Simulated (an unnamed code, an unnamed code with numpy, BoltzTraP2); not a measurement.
# Cs2Se: deformation potentials from strained cells, part 2 of 2

What does a small strain do to the gap and valleys of Cs2Se? The cell was relaxed beforehand at this level; its volume lies 25.5 % under that of the starting entry.

unnamed code; DFT LDA, scalar-relativistic, plane waves, PAW.

So far. Step 5 (Strained cell: uniform, -0.5 %): The pressure is 0.22 GPa.

### 9. Strained cell: along z, -0.5 %

The same strain reversed: the difference of the two runs gives the linear term.

The cell differs from the one that the last finished run ended in (c 5.257 → 5.204 Å).

input.yaml reads:

```yaml
crystal:
  lattice:
    - [5.3466344816, -2.804e-07, 0.0]
    - [-2.673316998, 4.630321426, 0.0]
    - [0.0, 0.0, 5.2044715513]
  atoms:
    - { symbol: Cs, position: [0.6666666667, 0.3333333333, 0.7154329022] }
    - { symbol: Cs, position: [0.3333333333, 0.6666666667, 0.2845670978] }
    - { symbol: Se, position: [0.0, 0.0, 0.0] }
kpoints:
  mp_grid: { grid: [6, 6, 4] }
hamiltonian:
  xc: lda
scf:
  occupations: { method: gaussian, width: 0.01 }
  n_extra_bands: 6
output:
  forces: true
  stress: true
  eigenvalues: true
  eigenstates:
    kpoints:
      - [0.0, 0.0, 0.0]
      - [0.5, 0.5, 0.0]
      - [0.0, 0.5, 0.0]
      - [0.5, 0.0, 0.0]
      - [0.333333333, 0.333333333, 0.0]
  write_potential: true
  volumetric_format: npy
relax:
  adjacent_minimum: "off"
  f_tol: 0.002
  max_steps: 30
```

Started as:

```bash
dft run input.yaml --threads 2 --pin off --max-ram 5120MiB --backend cpu --events-out ev --progress --plain --runs-dir out
```

Numbers of over 12 decimals in the logs are rounded to 6 here.

Log:

```text
[...]
Crystal: 3 atoms, lattice volume = 128.845 Å³
Basis set: ecut = 420 eV, 2543 PW (Γ)
Bands: 23, of which v1, the nominal top of the filled ones, is band 17 counted from 1 (16 counted from 0)
Symmetry: 12 space group operations
[...]
k-points: 24 of 144
[...]
k-point 23: bands = [... 13 lower, -2.6088, 4.5415, 4.5514, 4.5514, 9.3502, 9.3502, 9.7897, 10.0706, ... 2 higher]
--- Relaxed structure (3 steps of the walk, 3 accepted, 0 SCFs on fresh bases) ---
  F+E_penalty+E_count = -16396.07098993 eV   max|allowed force component| = 4.218e-7 eV/Å
  atoms:
    - { symbol: Cs, position: [0.666667, 0.333333, 0.714451] }
    - { symbol: Cs, position: [0.333333, 0.666667, 0.285549] }
    - { symbol: Se, position: [0, 0, 0] }
[key lines of the parts left out:]
SCF converged after 5 iterations
Free energy (F): -16396.070990 eV
Fermi energy:    5.900963 eV
P = ⅓ Tr σ = 0.0316 GPa (0.316 kbar)
```

The job ended after 7.1 s (2 threads of Arm Neoverse V1, shared host; peak memory 0.4 GiB).

From the run's Fermi level; bands 1 to 17 are filled. Levels at the listed points:

| k1 | k2 | k3 | band 15 (eV) | band 16 (eV) | band 17 (eV) | band 18 (eV) | band 19 (eV) | band 20 (eV) |
| --- | --- | --- | --- | --- | --- | --- | --- | --- |
| 0 | 0 | 0 | -1.392 | -1.345 | -1.345 | 0.822 | 2.403 | 3.504 |
| 0.5 | 0.5 | 0 | -1.617 | -1.181 | -0.8488 | 1.167 | 2.796 | 2.803 |
| 0 | 0.5 | 0 | -1.617 | -1.181 | -0.8488 | 1.167 | 2.796 | 2.803 |
| 0.5 | 0 | 0 | -1.617 | -1.181 | -0.8488 | 1.167 | 2.796 | 2.803 |
| 0.3333 | 0.3333 | 0 | -1.207 | -1.207 | -0.822 | 1.883 | 1.883 | 2.153 |

### 10. Deformation potentials

Levels of different cells share no zero. Differences between bands need none; single edges are taken against the potential at the nuclei and a deep semicore band.

This step: DFT LDA, scalar-relativistic, plane waves, PAW (unnamed code with numpy post-processing).

This step gave:

| Quantity | Value |
| --- | --- |
| modulus for uniform scaling (Voigt) | 14.2 GPa |
| conduction volume potential | -3.521 eV, from the deepest semicore band |
| valence volume potential | 0.227 eV, from the deepest semicore band |
| longitudinal constants | 31.9, 31.9, 7.7 GPa, along x, y and z of the run's Cartesian frame, ions relaxed |
| effective acoustic potentials | 3.5, 1.26 eV, electrons and holes, as the scattering model takes them: the volume part, with a shear part where a uniaxial potential or b and d were obtained; below cubic symmetry the r.m.s. over the strain directions that were run, each counted once |
| bulk modulus | 7.7 GPa |
| volume deformation potential of the gap | -3.749 eV, dE_gap/dlnV |
| pressure coefficient of the gap | 271.1 meV/GPa |

Central differences at +-0.005; hydro per unit volume strain; mean over a degenerate set; potential at the nuclei: smooth potential under a Gaussian of 0.2 Å, mean over atoms; neither reference gives absolute potentials. Deformation, by row:

| strain | band | point | kx (Å⁻¹) | ky (Å⁻¹) | kz (Å⁻¹) | dE/d(strain), from the electrostatic potential at the nuclei (eV) | the same from the deepest semicore band (eV) | lowest branch less the mean (eV) | highest branch less the mean (eV) |
| --- | --- | --- | --- | --- | --- | --- | --- | --- | --- |
| hydro | conduction | Γ | 0 | 0 | 0 | -2.74 | -3.521 | - | - |
| hydro | conduction | M | -0.588 | 0.339 | 0 | 2.645 | 1.863 | - | - |
| hydro | valence | K | -0.783 | 0 | 0 | 1.009 | 0.227 | - | - |
| xx | conduction | Γ | 0 | 0 | 0 | -2.5 | -3.557 | - | - |
| xx | conduction | M | -0.588 | 0.339 | 0 | 2.673 | 1.615 | - | - |
| xx | conduction | M | 0 | -0.678 | 0 | 3.577 | 2.52 | - | - |
| xx | valence | K | -0.783 | 0 | 0 | 2.117 | 1.06 | - | - |
| zz | conduction | Γ | 0 | 0 | 0 | -3.226 | -3.443 | - | - |
| zz | conduction | M | -0.588 | 0.339 | 0 | 1.98 | 1.763 | - | - |
| zz | valence | K | -0.783 | 0 | 0 | -1.216 | -1.433 | - | - |

One per cent more volume, by uniform scaling, moves the gap of 1.63 eV by -37 meV.

### 11. Summary of results

| Quantity | Value |
| --- | --- |
| modulus for uniform scaling (Voigt) | 14.2 GPa |
| conduction volume potential | -3.521 eV, from the deepest semicore band |
| valence volume potential | 0.227 eV, from the deepest semicore band |
| longitudinal constants | 31.9, 31.9, 7.7 GPa, along x, y and z of the run's Cartesian frame, ions relaxed |
| effective acoustic potentials | 3.5, 1.26 eV, electrons and holes, as the scattering model takes them: the volume part, with a shear part where a uniaxial potential or b and d were obtained; below cubic symmetry the r.m.s. over the strain directions that were run, each counted once |
| bulk modulus | 7.7 GPa |
| volume deformation potential of the gap | -3.749 eV, dE_gap/dlnV |
| pressure coefficient of the gap | 271.1 meV/GPa |

What this shows: The gap changes by -3.75 eV per unit of uniform volume strain, and by 271 meV per GPa of hydrostatic pressure. Uniform shrinking of the cell opens the gap. Pressure strains the axes unevenly, the soft one most, so the pressure coefficient follows from the strain along each axis and is not the volume potential over the bulk modulus. Differences between bands need no reference. Shifts of a single edge depend on the reference, and neither one used here is absolute. Spin–orbit coupling is left out, which can shift and split bands of the heavier elements. If the crystal is layered, the relaxed spacing and all that follows from it lack the dispersion forces that bind the layers. Below cubic symmetry pressure strains the axes unequally, so the pressure coefficient is built from the potentials along the axes and differs from −a/B.

[Launcher and loader lines and one remark on files are left out of these logs.]

[Logs are printed without paths, hosts, clocks, repeated set-up lines and the standing remarks that a program may print on its own settings, such as how far it seeks lower states.]

[Hosts, paths, dates, database ids (printed as entryN), source tags and the programs' standing remarks are cut or masked in the printed files.]
